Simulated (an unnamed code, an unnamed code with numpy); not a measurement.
# TlCl: band edges against volume, part 2 of 2

Wanted: the band edges of TlCl over a range of volumes. The cell was relaxed beforehand at this level; its volume lies 10.6 % under that of the starting entry.

unnamed code; DFT LDA, scalar-relativistic, plane waves, PAW.

So far, gap on the ground-state mesh (eV): step 2 (tighter thresholds) 1.57; step 3 (another volume, V/V0 1.06) 1.73; step 5 (effective masses, V/V0 1.06) 1.73; step 8 (effective masses, V/V0 1.03) 1.65; step 11 (effective masses, V/V0 0.97) 1.48.

The database entry behind the starting cell differs from later determinations by our own check (0.1 to 0.3 % short, probably kX units), so it need not match the best structure at ambient conditions.

**14. Effective masses, V/V0 0.94**

Input file input.yaml:

```yaml
crystal:
  lattice:
    - [3.6185728946, 0.0, 0.0]
    - [0.0, 3.6185728946, 0.0]
    - [0.0, 0.0, 3.6185728946]
  atoms:
    - { symbol: Tl, position: [0.0, 0.0, 0.0] }
    - { symbol: Cl, position: [0.5, 0.5, 0.5] }
kpoints:
  mp_grid: { grid: [8, 8, 8] }
hamiltonian:
  xc: lda
scf:
  occupations: { method: gaussian, width: 0.01 }
  n_extra_bands: 8
output:
  eigenvalues: true
  eigenstates:
    kpoints:
      - [0.0, 0.0, -0.5]
      - [0.00460731, 0.0, -0.5]
      - [0.0, 0.00460731, -0.5]
      - [0.0, 0.0, -0.49539269]
      - [0.00325786, 0.00325786, -0.5]
      - [0.00325786, -0.00325786, -0.5]
      - [0.00325786, 0.0, -0.49674214]
      - [0.00325786, 0.0, -0.50325786]
      [... 151 more points cut here ...]
checkpoint:
  read: start.run
  write: ck
  compress: false
  write_wavefunctions: false
  write_every: 100000
```

The run is started by

```console
dft run input.yaml --threads 4 --pin off --max-ram 8192MiB --backend cpu --events-out ev --progress --plain --runs-dir out
```

Elapsed: 1.4 s, on 4 threads of Arm Neoverse V2, shared host; peak memory 0.31 GiB.

At V/V0 = 0.94 the gap is 1.38 eV, from X to X, against 1.48 eV (X to X) at 0.97.

**15. Another volume, V/V0 0.9**

The cell differs from the one that the last finished run ended in (a 3.619 → 3.566 Å, b 3.619 → 3.566 Å, c 3.619 → 3.566 Å).

Input file input.yaml:

```yaml
crystal:
  lattice:
    - [3.5664998575, 0.0, 0.0]
    - [0.0, 3.5664998575, 0.0]
    - [0.0, 0.0, 3.5664998575]
  atoms:
    - { symbol: Tl, position: [0.0, 0.0, 0.0] }
    - { symbol: Cl, position: [0.5, 0.5, 0.5] }
kpoints:
  mp_grid: { grid: [8, 8, 8] }
hamiltonian:
  xc: lda
scf:
  occupations: { method: gaussian, width: 0.02 }
output:
  forces: true
  stress: true
  eigenvalues: true
```

The job ended after 0.41 s (4 threads; peak memory 0.3 GiB).

The run ends at a pressure of 5.18 GPa.

**16. Bands over the whole zone, band mesh 14×14×14, V/V0 0.9**

input.yaml, the sections that differ from step 15:

```yaml
kpoints:
  mp_grid: { grid: [8, 8, 8] }
  band_path:
    path:
      - [[0.0, 0.0, 0.0], [0.0, 0.5, 0.0], [0.5, 0.5, 0.0], [0.0, 0.0, 0.0], [0.5, 0.5, 0.5], [0.0, 0.5, 0.0]]
      - [[0.5, 0.5, 0.5], [0.5, 0.5, 0.0]]
    npoints: 8
scf:
  occupations: { method: gaussian, width: 0.01 }
  n_extra_bands: 8
output:
  eigenvalues: true
  boltztrap: { nscf_kmesh: [14, 14, 14] }
checkpoint:
  read: start.run
  write: ck
  compress: false
  write_wavefunctions: false
  write_every: 100000
# crystal, hamiltonian: as in step 15
```

Run time: 1.1 s. Hardware: 4 threads; peak memory 0.29 GiB; 3.7 s of CPU time.

**17. Curvature at the band edges, V/V0 0.9**

input.yaml, the sections that differ from step 16:

```yaml
kpoints:
  mp_grid: { grid: [8, 8, 8] }
output:
  eigenvalues: true
  eigenstates:
    kpoints:
      - [0.0, 0.0, -0.5]
      - [0.004541009, 0.0, -0.5]
      - [0.0, 0.004541009, -0.5]
      - [0.0, 0.0, -0.495458991]
      - [0.003210978, 0.003210978, -0.5]
      - [0.003210978, -0.003210978, -0.5]
      - [0.003210978, 0.0, -0.496789022]
      - [0.003210978, 0.0, -0.503210978]
      [... 151 more points cut here ...]
# crystal, hamiltonian, scf, checkpoint: as in step 16
```

Run time: 1.2 s. Hardware: 4 threads; peak memory 0.31 GiB; 4.1 s of CPU time.

At V/V0 = 0.9 the gap is 1.24 eV, from X to X, against 1.38 eV (X to X) at 0.94.

**18. Another volume, V/V0 0.85**

The cell differs from the one that the last finished run ended in (a 3.566 → 3.499 Å, b 3.566 → 3.499 Å, c 3.566 → 3.499 Å).

Input file input.yaml:

```yaml
crystal:
  lattice:
    - [3.4991912773, 0.0, 0.0]
    - [0.0, 3.4991912773, 0.0]
    - [0.0, 0.0, 3.4991912773]
  atoms:
    - { symbol: Tl, position: [0.0, 0.0, 0.0] }
    - { symbol: Cl, position: [0.5, 0.5, 0.5] }
kpoints:
  mp_grid: { grid: [8, 8, 8] }
hamiltonian:
  xc: lda
scf:
  occupations: { method: gaussian, width: 0.02 }
output:
  forces: true
  stress: true
  eigenvalues: true
```

The job ended after 0.42 s (4 threads; peak memory 0.29 GiB; 1.1 s of CPU time).

The run ends at a pressure of 9.23 GPa.

**19. Bands over the whole zone, band mesh 14×14×14, V/V0 0.85**

input.yaml, the sections that differ from step 18:

```yaml
kpoints:
  mp_grid: { grid: [8, 8, 8] }
  band_path:
    path:
      - [[0.0, 0.0, 0.0], [0.0, 0.5, 0.0], [0.5, 0.5, 0.0], [0.0, 0.0, 0.0], [0.5, 0.5, 0.5], [0.0, 0.5, 0.0]]
      - [[0.5, 0.5, 0.5], [0.5, 0.5, 0.0]]
    npoints: 8
scf:
  occupations: { method: gaussian, width: 0.01 }
  n_extra_bands: 8
output:
  eigenvalues: true
  boltztrap: { nscf_kmesh: [14, 14, 14] }
checkpoint:
  read: start.run
  write: ck
  compress: false
  write_wavefunctions: false
  write_every: 100000
# crystal, hamiltonian: as in step 18
```

Wall time 1.1 s (4 threads); peak memory 0.29 GiB.

Electronic bands along the path, in eV, zero at the Fermi level of the run; v1 is the highest filled band, c1 the lowest empty one:

```csv
point,v4,v3,v2,v1,c1,c2,c3
Γ,-5.97,-3.54,-3.54,-3.54,6.17,6.17,8.22
halfway,-7.26,-3.15,-3.15,-2.38,3.87,6.36,6.78
X,-8.12,-2.71,-2.71,-0.46,0.59,5.58,5.58
halfway,-7.49,-4.58,-2.73,-2.15,2.56,4.86,6.65
M,-5.83,-5.83,-4.75,-2.76,4.41,4.41,7.38
halfway,-7.16,-4.73,-2.94,-1.39,3.06,5.21,6.83
Γ,-5.97,-3.54,-3.54,-3.54,6.17,6.17,8.22
halfway,-6.95,-4.16,-4.16,-1.58,3.84,3.84,5.10
R,-4.02,-4.02,-4.02,-2.63,0.46,0.46,0.46
halfway,-6.77,-4.60,-3.48,-2.38,2.47,2.71,6.33
X,-8.12,-2.71,-2.71,-0.46,0.59,5.58,5.58
jump to R,-4.02,-4.02,-4.02,-2.63,0.46,0.46,0.46
halfway,-5.06,-5.06,-4.07,-3.47,2.32,2.32,3.98
M,-5.83,-5.83,-4.75,-2.76,4.41,4.41,7.38
```

On this path the gap is indirect, 0.92 eV, with the valence top at X and the conduction bottom at R. The least direct gap is 1.05 eV.

**20. Curvature at the band edges, V/V0 0.85**

input.yaml, the sections that differ from step 19:

```yaml
kpoints:
  mp_grid: { grid: [8, 8, 8] }
output:
  eigenvalues: true
  eigenstates:
    kpoints:
      - [-0.5, -0.5, -0.5]
      - [-0.495544691, -0.5, -0.5]
      - [-0.5, -0.495544691, -0.5]
      - [-0.5, -0.5, -0.495544691]
      - [-0.496849621, -0.496849621, -0.5]
      - [-0.496849621, -0.503150379, -0.5]
      - [-0.496849621, -0.5, -0.496849621]
      - [-0.496849621, -0.5, -0.503150379]
      [... 151 more points cut here ...]
# crystal, hamiltonian, scf, checkpoint: as in step 19
```

Wall time 1.1 s (4 threads); peak memory 0.3 GiB.

At V/V0 = 0.85 the gap is 0.92 eV, from X to R, against 1.24 eV (X to X) at 0.9.

**21. The series**

This step: DFT LDA, scalar-relativistic, plane waves, PAW (unnamed code with numpy post-processing).

Series, by row:

```csv
V/V0,pressure (GPa),gap (eV),VBM,CBM,electron conductivity mass (m_e),hole conductivity mass (m_e)
1.06,-1.89,1.729,X,X,0.203,0.346
1.03,-1.03,1.651,X,X,0.194,0.323
0.97,1.24,1.478,X,X,0.176,0.277
0.94,2.73,1.382,X,X,0.167,0.254
0.9,5.18,1.243,X,X,0.153,0.224
0.85,9.23,0.9175,X,R,0.307,0.186
```

The gap by pressure:

```
pressure (GPa)  gap (eV)
         -1.89      1.73
         -1.03      1.65
          1.24      1.48
          2.73      1.38
          5.18      1.24
          9.23     0.917
```

**22. Outcome**

```json
{
 "V/V0, first and last": "1.06 and 0.85",
 "pressure (GPa), first and last": "-1.89 and 9.23",
 "gap (eV), first and last": "1.729 and 0.9175",
 "CBM, first and last": "X and R",
 "electron conductivity mass (m_e), first and last": "0.203 and 0.307",
 "hole conductivity mass (m_e), first and last": "0.346 and 0.186"
}
```

In words: A parabola through the 4 points from -1.9 to 2.7 GPa with the conduction minimum at X gives a gap of 1.57 eV and a slope of -78 meV/GPa at zero pressure. The conduction-band minimum moves to another point within the series. The gap narrows with pressure over the whole range. A real crystal may change phase within this range. Semilocal functionals usually give gaps that are too small, and light masses that are too light along with them. Spin–orbit coupling is left out, which can shift and split bands of the heavier elements.

[Launcher and loader lines and one remark on files are left out of these logs.]

[Logs are printed without paths, hosts, clocks, repeated set-up lines and the standing remarks that a program may print on its own settings, such as how far it seeks lower states.]

[Hosts, paths, dates, database ids (printed as entryN), source tags and the programs' standing remarks are cut or masked in the printed files.]
